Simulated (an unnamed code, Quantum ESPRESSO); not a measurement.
# Rb2Te (Fm-3m): Raman and infrared activity

Which lines does Rb2Te (Fm-3m) show in Raman and infrared spectra?

Calculated with Quantum ESPRESSO 8.0 development, patched; DFT LDA, scalar-relativistic, plane waves, PseudoDojo norm-conserving pseudopotentials.

## (1) The structure

Symmetry: Fm-3m, No. 225, cubic system. Conventional cell: a = 8.562 Å, b = 8.562 Å, c = 8.562 Å, α = 90.00°, β = 90.00°, γ = 90.00°. Nearest to Rb lie 4 Te at 3.71 Å. Te has 8 Rb at 3.71 Å nearest. Farther neighbours and most contacts between anions are not listed.

## (2) A first look

Before anything dear is run, a loose run with smearing shows whether this is a metal and how far the cell is from rest.

File probe.in:

```
&CONTROL
  calculation = 'scf'
  prefix      = 'x'
  outdir      = './tmp'
  pseudo_dir  = './pseudo'
  tprnfor     = .true.
  tstress     = .true.
  verbosity   = 'high'
/
&SYSTEM
  ibrav       = 0
  nat         = 3
  ntyp        = 2
  ecutwfc     = 68.0
  occupations = 'smearing'
  smearing    = 'gaussian'
  degauss     = 0.01
/
&ELECTRONS
  conv_thr         = 1.0d-07
  mixing_beta      = 0.7
  electron_maxstep = 100
/
ATOMIC_SPECIES
 Rb     85.4678  Rb.upf
 Te    127.6000  Te.upf
CELL_PARAMETERS angstrom
    -4.281104430    0.000000000    4.281104430
     0.000000000    4.281104430    4.281104430
    -4.281104430    4.281104430    0.000000000
ATOMIC_POSITIONS crystal
 Rb     0.750000000   0.750000000   0.750000000
 Rb     0.250000000   0.250000000   0.250000000
 Te     0.000000000   0.000000000   0.000000000
K_POINTS automatic
 4 4 4 0 0 0
```

Started as:

```sh
$ OMP_NUM_THREADS=1 mpirun -n 8 pw.x -nk 8 -in probe.in > probe.out
```

What it wrote:

```text
[banners, grids, parts of the stress and lines that vanish by symmetry left out]
Program PWSCF v.8.0dev
     Message from routine setup:
     using ibrav=0 with symmetry is DISCOURAGED, use correct ibrav instead
[...]
kinetic-energy cutoff     =      68.0000  Ry
     charge density cutoff     =     272.0000  Ry
     scf convergence threshold =      1.0E-07
[...]
Exchange-correlation= SLA-PW-NOGX-NOGC
                           (   1   4   0   0   0   0   0)
[...]
48 Sym. Ops., with inversion, found
[...]
(     0          1          0      )
                  (     0          0          1      )
[...]
(  0.0000000  1.0000000  0.0000000 )
                  ( -0.0000000 -0.0000000  1.0000000 )
[...]
(     1          0         -1      )
                  (     0          0         -1      )
[...]
(     0          1         -1      )
                  (     0          1          0      )
[...]
( -1.0000000  0.0000000  0.0000000 )
                  (  0.0000000  1.0000000 -0.0000000 )
[...]
number of k points=     8  Gaussian smearing, width (Ry)=  0.0100
[...]
End of self-consistent calculation
[...]
the Fermi energy is     3.4135 ev
!    total energy              =    -317.91616338 Ry
[...]
convergence has been achieved in   8 iterations
[...]
atom    1 type  1   force =     0.00000000    0.00000000    0.00000000
     atom    2 type  1   force =     0.00000000   -0.00000000    0.00000000
     atom    3 type  2   force =     0.00000000    0.00000000    0.00000000
[...]
Total force =     0.000000     Total SCF correction =     0.000000
[...]
total   stress  (Ry/bohr**3)                   (kbar)     P=      -13.84
[...]
XML data file, charge density, pseudopotentials, collected wavefunctions

   JOB DONE.
```

It took 5.2 s on 8 MPI ranks of Arm Neoverse V1, shared host; 40 s of CPU time.

Numbers from this step:

| Quantity | Value |
| --- | --- |
| volume per atom | 52.31 Å³ |
| pressure | -1.384 GPa |
| gap on the k-mesh | 1.648 eV |

A gap of 1.6 eV opens on this mesh, so the crystal is taken as an insulator; the start stands at -1.4 GPa.

## (3) Relaxing the cell and atoms

The harmonic expansion starts where the forces on the atoms vanish, and stress shifts the frequencies, so cell and atoms are relaxed with tight thresholds.

File relax.in:

```
&CONTROL
  calculation   = 'vc-relax'
  prefix        = 'x'
  outdir        = './tmp'
  pseudo_dir    = './pseudo'
  tprnfor       = .true.
  tstress       = .true.
  forc_conv_thr = 2.0d-05
  etot_conv_thr = 1.0d-07
  nstep         = 40
/
&SYSTEM
  ibrav       = 0
  nat         = 3
  ntyp        = 2
  ecutwfc     = 68.0
  occupations = 'fixed'
  nbnd        = 19
/
&ELECTRONS
  conv_thr         = 1.0d-11
  mixing_beta      = 0.7
  electron_maxstep = 100
/
&IONS
/
&CELL
  press_conv_thr = 0.2
/
ATOMIC_SPECIES
 Rb     85.4678  Rb.upf
 Te    127.6000  Te.upf
CELL_PARAMETERS angstrom
    -4.281104430    0.000000000    4.281104430
     0.000000000    4.281104430    4.281104430
    -4.281104430    4.281104430    0.000000000
ATOMIC_POSITIONS crystal
 Rb     0.750000000   0.750000000   0.750000000
 Rb     0.250000000   0.250000000   0.250000000
 Te     0.000000000   0.000000000   0.000000000
K_POINTS automatic
 6 6 6 0 0 0
```

Started as:

```sh
$ OMP_NUM_THREADS=1 mpirun -n 8 pw.x -nk 8 -in relax.in > relax.out
```

What it wrote:

```text
[banners, grids, parts of the stress and lines that vanish by symmetry left out]
[banner, memory and clock lines left out]
Program PWSCF v.8.0dev

[...]
kinetic-energy cutoff     =      68.0000  Ry
     charge density cutoff     =     272.0000  Ry
     scf convergence threshold =      1.0E-11
[...]
energy convergence thresh.=      1.0E-07
     force convergence thresh. =      2.0E-05
     press convergence thresh. =      2.0E-01
     Exchange-correlation= SLA-PW-NOGX-NOGC
                           (   1   4   0   0   0   0   0)
[...]
48 Sym. Ops., with inversion, found
[...]
number of k points=    16
[...]
c_bands: 1 eigenvalues not converged on the other pools
[...]
End of self-consistent calculation
[...]
highest occupied, lowest unoccupied level (ev):     2.5950    4.2431
!    total energy              =    -317.91620915 Ry
[...]
convergence has been achieved in  11 iterations
[...]
atom    1 type  1   force =    -0.00000000    0.00000000   -0.00000000
     atom    2 type  1   force =     0.00000000   -0.00000000    0.00000000
     atom    3 type  2   force =    -0.00000000    0.00000000   -0.00000000
     Total force =     0.000000     Total SCF correction =     0.000000
[...]
total   stress  (Ry/bohr**3)                   (kbar)     P=      -13.86
[...]
number of bfgs steps    =   0
[...]
CELL_PARAMETERS (angstrom)
[...]
ATOMIC_POSITIONS (crystal)
Rb               0.7500000000        0.7500000000        0.7500000000
Rb               0.2500000000        0.2500000000        0.2500000000
Te               0.0000000000       -0.0000000000        0.0000000000
[...]
New effective cutoffs (rho, wfc):  273.17   68.31
[...]
End of self-consistent calculation
[...]
highest occupied, lowest unoccupied level (ev):     2.6414    4.3001
!    total energy              =    -317.91689240 Ry
[...]
convergence has been achieved in   7 iterations
[...]
atom    1 type  1   force =    -0.00000000   -0.00000000   -0.00000000
     atom    2 type  1   force =     0.00000000    0.00000000    0.00000000
     atom    3 type  2   force =    -0.00000000   -0.00000000   -0.00000000
     Total force =     0.000000     Total SCF correction =     0.000000
[...]
total   stress  (Ry/bohr**3)                   (kbar)     P=      -13.05
[...]
number of bfgs steps    =   1
[...]
WARNING: bfgs curvature condition failed, Theta= 0.854
[...]
CELL_PARAMETERS (angstrom)
[...]
ATOMIC_POSITIONS (crystal)
Rb               0.7500000000        0.7500000000        0.7500000000
[...]
New effective cutoffs (rho, wfc):  275.12   68.80
[...]
End of self-consistent calculation
[...]
highest occupied, lowest unoccupied level (ev):     2.7120    4.3867
!    total energy              =    -317.91783390 Ry
[...]
convergence has been achieved in   9 iterations
[...]
atom    1 type  1   force =    -0.00000000   -0.00000000   -0.00000000
     atom    2 type  1   force =    -0.00000000   -0.00000000    0.00000000
     atom    3 type  2   force =     0.00000000    0.00000000    0.00000000
     Total force =     0.000000     Total SCF correction =     0.000000
[...]
total   stress  (Ry/bohr**3)                   (kbar)     P=      -11.82
[...]
number of bfgs steps    =   2
[...]
number of bfgs steps    =   4
[...]
New effective cutoffs (rho, wfc):  289.60   72.42
[...]
highest occupied, lowest unoccupied level (ev):     3.2559    5.0458
!    total energy              =    -317.92154451 Ry
[...]
convergence has been achieved in  10 iterations
[...]
Total force =     0.000000     Total SCF correction =     0.000000
[...]
total   stress  (Ry/bohr**3)                   (kbar)     P=       -1.84
[...]
number of bfgs steps    =   5
[...]
New effective cutoffs (rho, wfc):  292.13   73.06
[...]
highest occupied, lowest unoccupied level (ev):     3.3541    5.1635
!    total energy              =    -317.92161828 Ry
[...]
convergence has been achieved in   8 iterations
[...]
Total force =     0.000000     Total SCF correction =     0.000000
[...]
total   stress  (Ry/bohr**3)                   (kbar)     P=        0.12
[...]
number of bfgs steps    =   6
[...]
New effective cutoffs (rho, wfc):  291.97   73.02
[...]
highest occupied, lowest unoccupied level (ev):     3.3480    5.1561
!    total energy              =    -317.92161860 Ry
[...]
convergence has been achieved in   7 iterations
[...]
atom    2 type  1   force =     0.00000000    0.00000000    0.00000000
     atom    3 type  2   force =    -0.00000000   -0.00000000    0.00000000
     Total force =     0.000000     Total SCF correction =     0.000000
[...]
total   stress  (Ry/bohr**3)                   (kbar)     P=       -0.00
[...]
number of bfgs steps    =   7
[...]
small trust_radius: resetting bfgs history
[...]
CELL_PARAMETERS (angstrom)
[...]
ATOMIC_POSITIONS (crystal)
[...]
New effective cutoffs (rho, wfc):  291.97   73.02
[...]
End of self-consistent calculation
[...]
highest occupied, lowest unoccupied level (ev):     3.3480    5.1561
!    total energy              =    -317.92161860 Ry
[...]
convergence has been achieved in   1 iterations
[...]
atom    1 type  1   force =    -0.00000000   -0.00000000   -0.00000000
     atom    2 type  1   force =     0.00000000    0.00000000    0.00000000
     atom    3 type  2   force =     0.00000000    0.00000000    0.00000000
     Total force =     0.000000     Total SCF correction =     0.000000
[...]
total   stress  (Ry/bohr**3)                   (kbar)     P=       -0.00
[...]
bfgs converged in   9 scf cycles and   8 bfgs steps
[...]
End of BFGS Geometry Optimization
     Final enthalpy           =    -317.9216185992 Ry
     File ./tmp/x.bfgs deleted, as requested
[...]
CELL_PARAMETERS (angstrom)
[...]
ATOMIC_POSITIONS (crystal)
[...]
Rb               0.2500000000        0.2500000000        0.2500000000
Te               0.0000000000       -0.0000000000        0.0000000000
[...]
Final scf calculation at the relaxed structure.
[...]
kinetic-energy cutoff     =      68.0000  Ry
     charge density cutoff     =     272.0000  Ry
     scf convergence threshold =      1.0E-13
[...]
press convergence thresh. =      2.0E-01
     Exchange-correlation= SLA-PW-NOGX-NOGC
                           (   1   4   0   0   0   0   0)
[...]
48 Sym. Ops., with inversion, found
[...]
number of k points=    16
[...]
End of self-consistent calculation
[...]
highest occupied, lowest unoccupied level (ev):     3.3480    5.1561
!    total energy              =    -317.92126267 Ry
[...]
convergence has been achieved in  13 iterations
[...]
atom    1 type  1   force =    -0.00000000   -0.00000000   -0.00000000
     atom    2 type  1   force =     0.00000000    0.00000000    0.00000000
     atom    3 type  2   force =    -0.00000000   -0.00000000   -0.00000000
     Total force =     0.000000     Total SCF correction =     0.000000
[...]
total   stress  (Ry/bohr**3)                   (kbar)     P=       -1.32
[...]
XML data file, charge density, pseudopotentials, collected wavefunctions
```

Run time: 75 s. Hardware: 8 MPI ranks.

The steps of the relaxation:

| step | energy less that of the first step (eV) | largest force (eV/Å) | pressure (GPa) | volume (Å³) |
| --- | --- | --- | --- | --- |
| 1 | 0.0000 | 0.0000 | -1.39 | 156.93 |
| 2 | -0.0093 | 0.0000 | -1.31 | 155.82 |
| 3 | -0.0221 | 0.0000 | -1.18 | 154.17 |
| 4 | -0.0388 | 0.0000 | -0.99 | 151.72 |
| 5 | -0.0578 | 0.0000 | -0.69 | 148.09 |
| 6 | -0.0726 | 0.0000 | -0.18 | 142.75 |
| 7 | -0.0736 | 0.0000 | 0.01 | 140.90 |
| 8 | -0.0736 | 0.0000 | 0.00 | 141.01 |
| 9 | -0.0736 | 0.0000 | 0.00 | 141.01 |
| 10 | -0.0688 | 0.0000 | -0.13 | 141.01 |

| conventional cell, symmetrised | before | after | change |
| --- | --- | --- | --- |
| a (Å) | 8.562 | 8.262 | -3.5 % |
| b (Å) | 8.562 | 8.262 | -3.5 % |
| c (Å) | 8.562 | 8.262 | -3.5 % |
| volume (Å³/atom) | 52.31 | 47.00 | -10.1 % |

Final coordinates:

```cif
data_structure
_symmetry_space_group_name_H-M 'P 1'
_symmetry_Int_Tables_number 1
_cell_length_a 5.8424
_cell_length_b 5.8424
_cell_length_c 5.8424
_cell_angle_alpha 60.000
_cell_angle_beta 60.000
_cell_angle_gamma 60.000
_cell_volume 141.01
loop_
_atom_site_label
_atom_site_type_symbol
_atom_site_fract_x
_atom_site_fract_y
_atom_site_fract_z
_atom_site_occupancy
Rb1 Rb 0.75000 0.75000 0.75000 1
Rb2 Rb 0.25000 0.25000 0.25000 1
Te3 Te 0.00000 0.00000 0.00000 1
```

The last row of the table of steps is pw.x's closing run on a basis chosen anew for the final cell, so its energy can jump.

This step gave:

* volume per atom: 47.00 Å³
* pressure: -0.132 GPa
* gap on the k-mesh: 1.808 eV

The volume changes by -10.1 % from the cell with which this run began.

## (4) Self-consistent run for the response

Perturbation theory inherits every error of the wavefunctions, so the threshold is set near the limit of the arithmetic. With a gap, occupations are fixed, which also allows the response to an electric field.

File scf.in:

```
&CONTROL
  calculation = 'scf'
  prefix      = 'x'
  outdir      = './tmp'
  pseudo_dir  = './pseudo'
  tprnfor     = .true.
  tstress     = .true.
/
&SYSTEM
  ibrav       = 0
  nat         = 3
  ntyp        = 2
  ecutwfc     = 68.0
  occupations = 'fixed'
  nbnd        = 19
/
&ELECTRONS
  conv_thr         = 1.0d-12
  mixing_beta      = 0.7
  electron_maxstep = 100
/
ATOMIC_SPECIES
 Rb     85.4678  Rb.upf
 Te    127.6000  Te.upf
CELL_PARAMETERS angstrom
    -4.131202426    0.000000000    4.131202426
     0.000000000    4.131202426    4.131202426
    -4.131202426    4.131202426    0.000000000
ATOMIC_POSITIONS crystal
 Rb     0.750000000   0.750000000   0.750000000
 Rb     0.250000000   0.250000000   0.250000000
 Te     0.000000000   0.000000000   0.000000000
K_POINTS automatic
 6 6 6 0 0 0
```

Started as:

```sh
$ OMP_NUM_THREADS=1 mpirun -n 8 pw.x -nk 8 -in scf.in > scf.out
```

What it wrote:

```text
[banners, grids, parts of the stress and lines that vanish by symmetry left out]
[banner, memory and clock lines left out]
Program PWSCF v.8.0dev

[...]
kinetic-energy cutoff     =      68.0000  Ry
     charge density cutoff     =     272.0000  Ry
     scf convergence threshold =      1.0E-12
[...]
Exchange-correlation= SLA-PW-NOGX-NOGC
                           (   1   4   0   0   0   0   0)
[...]
48 Sym. Ops., with inversion, found
[...]
number of k points=    16
[...]
c_bands: 1 eigenvalues not converged on the other pools
[...]
End of self-consistent calculation
[...]
highest occupied, lowest unoccupied level (ev):     3.3480    5.1561
!    total energy              =    -317.92126267 Ry
[...]
convergence has been achieved in  13 iterations
[...]
atom    1 type  1   force =    -0.00000000    0.00000000   -0.00000000
     atom    2 type  1   force =     0.00000000   -0.00000000    0.00000000
     atom    3 type  2   force =    -0.00000000    0.00000000   -0.00000000
     Total force =     0.000000     Total SCF correction =     0.000000
[...]
total   stress  (Ry/bohr**3)                   (kbar)     P=       -1.32
[...]
XML data file, charge density, pseudopotentials, collected wavefunctions
```

The job ended after 12 s (8 MPI ranks; 92 s of CPU time).

The cell stands at -0.13 GPa, close enough for phonons.

(Part 1 of 3 ends here.)

[Host names and launcher messages were left out of these logs when they were recorded.]

[Logs are printed without paths, hosts, clocks, repeated set-up lines and the standing remarks that a program may print on its own settings, such as how far it seeks lower states.]

[Hosts, paths, dates, database ids (printed as entryN), source tags and the programs' standing remarks are cut or masked in the printed files.]
